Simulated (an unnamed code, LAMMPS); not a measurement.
# Settings and their price: amorphous polycarbonate of ethylene (as short chains C26O24H38) at 300 K (176 atoms)

Density of this cell: 1.21 g/cm³. The cell holds 176 atoms: 52 C, 48 O and 76 H. Its edges and angles: a = 12.616 Å, b = 12.616 Å, c = 12.616 Å, α = 90.0°, β = 90.0°, γ = 90.0°. 2 polycarbonate of ethylene chains of 8 units with methyl end groups placed at random, at 1.22 g/cm³; overlaps pushed apart, then 20 ps at 800 K with MMFF94 bonds, angles, torsions, charges and radii (Halgren, J. Comput. Chem. 17, 490 (1996)) in harmonic and 12-6 forms. Snapshot after 30 ps at 300 K and fixed volume.

Geometry: as in the input.

Reference run: Kohn-Sham DFT, PBE+D4, PAW (set soft_2), plane waves (unnamed code), cutoff 420 eV, Γ point, fixed occupations.

```
r.m.s. force component                           : 0.9498 eV/Å
pressure                                         : 0.293 GPa
gap (highest filled to lowest empty level) : 5.197 eV
SCF cycles                                       : 10
time                                             : 19 s on 8 threads of Arm Neoverse V2, shared host
```

**Question.** The same geometry is run again with each of these changes. How far do the results move, and how long does each run take?
- dispersion off
- own harder PAW set (930 eV)
- k-mesh 2×2×2
- cutoff 250 eV

Differences are against the plane-wave reference (Kohn-Sham DFT, PBE+D4, PAW (set soft_2), plane waves), whose r.m.s. force component is 0.950 eV/Å. Energies are set beside the reference only for runs with its functional, potentials and electron count. The program adds a Pulay correction for the finite basis to its stress, so pressure follows the cutoff otherwise than in a code without one. Times are for 8 threads of Arm Neoverse V2, shared host. The reference's time includes grids, which some other runs skip.

| run | Δ force, r.m.s. (meV/Å) | share of r.m.s. force (%) | Δ energy (meV/atom) | Δ pressure (GPa) | Δ gap (eV) | cycles | time | host memory (GiB) |
| --- | --- | --- | --- | --- | --- | --- | --- | --- |
| reference | - | - | - | - | - | 10 | 19 s | 2.8 |
| dispersion off | 5.52 | 0.581 | - | 0.653 | 0 | 10 | 17 s | 2.8 |
| own harder PAW set (930 eV) | 11.0 | 1.16 | - | 0.0255 | 0.0054 | 13 | 67 s | 8.4 |
| k-mesh 2×2×2 | 0.273 | 0.0287 | -0.0552 | 5.0e-4 | -0.0044 | 10 | 3.3 min | 11 |
| cutoff 250 eV | 390 | 41.1 | 734 | 2.66 | 0.0317 | 11 | 12 s | 1.5 |

Among the changes of functional, dispersion, potentials or spin set against this reference, own harder PAW set (930 eV) moves the forces most, by 11 meV/Å r.m.s. (1.2 %). Among numerical settings the force difference runs from 0.27 meV/Å (k-mesh 2×2×2) to 390 meV/Å (cutoff 250 eV). 

[Logs are printed without paths, hosts, clocks, repeated set-up lines and the standing remarks that a program may print on its own settings, such as how far it seeks lower states.]

[Hosts, paths, dates, database ids (printed as entryN), source tags and the programs' standing remarks are cut or masked in the printed files.]

[The MMFF94 radii named for the starting cell were scaled by 0.96; in molecules described by MMFF94, hydrogen bound to N, O or S took a small fixed 12-6 site in their place.]
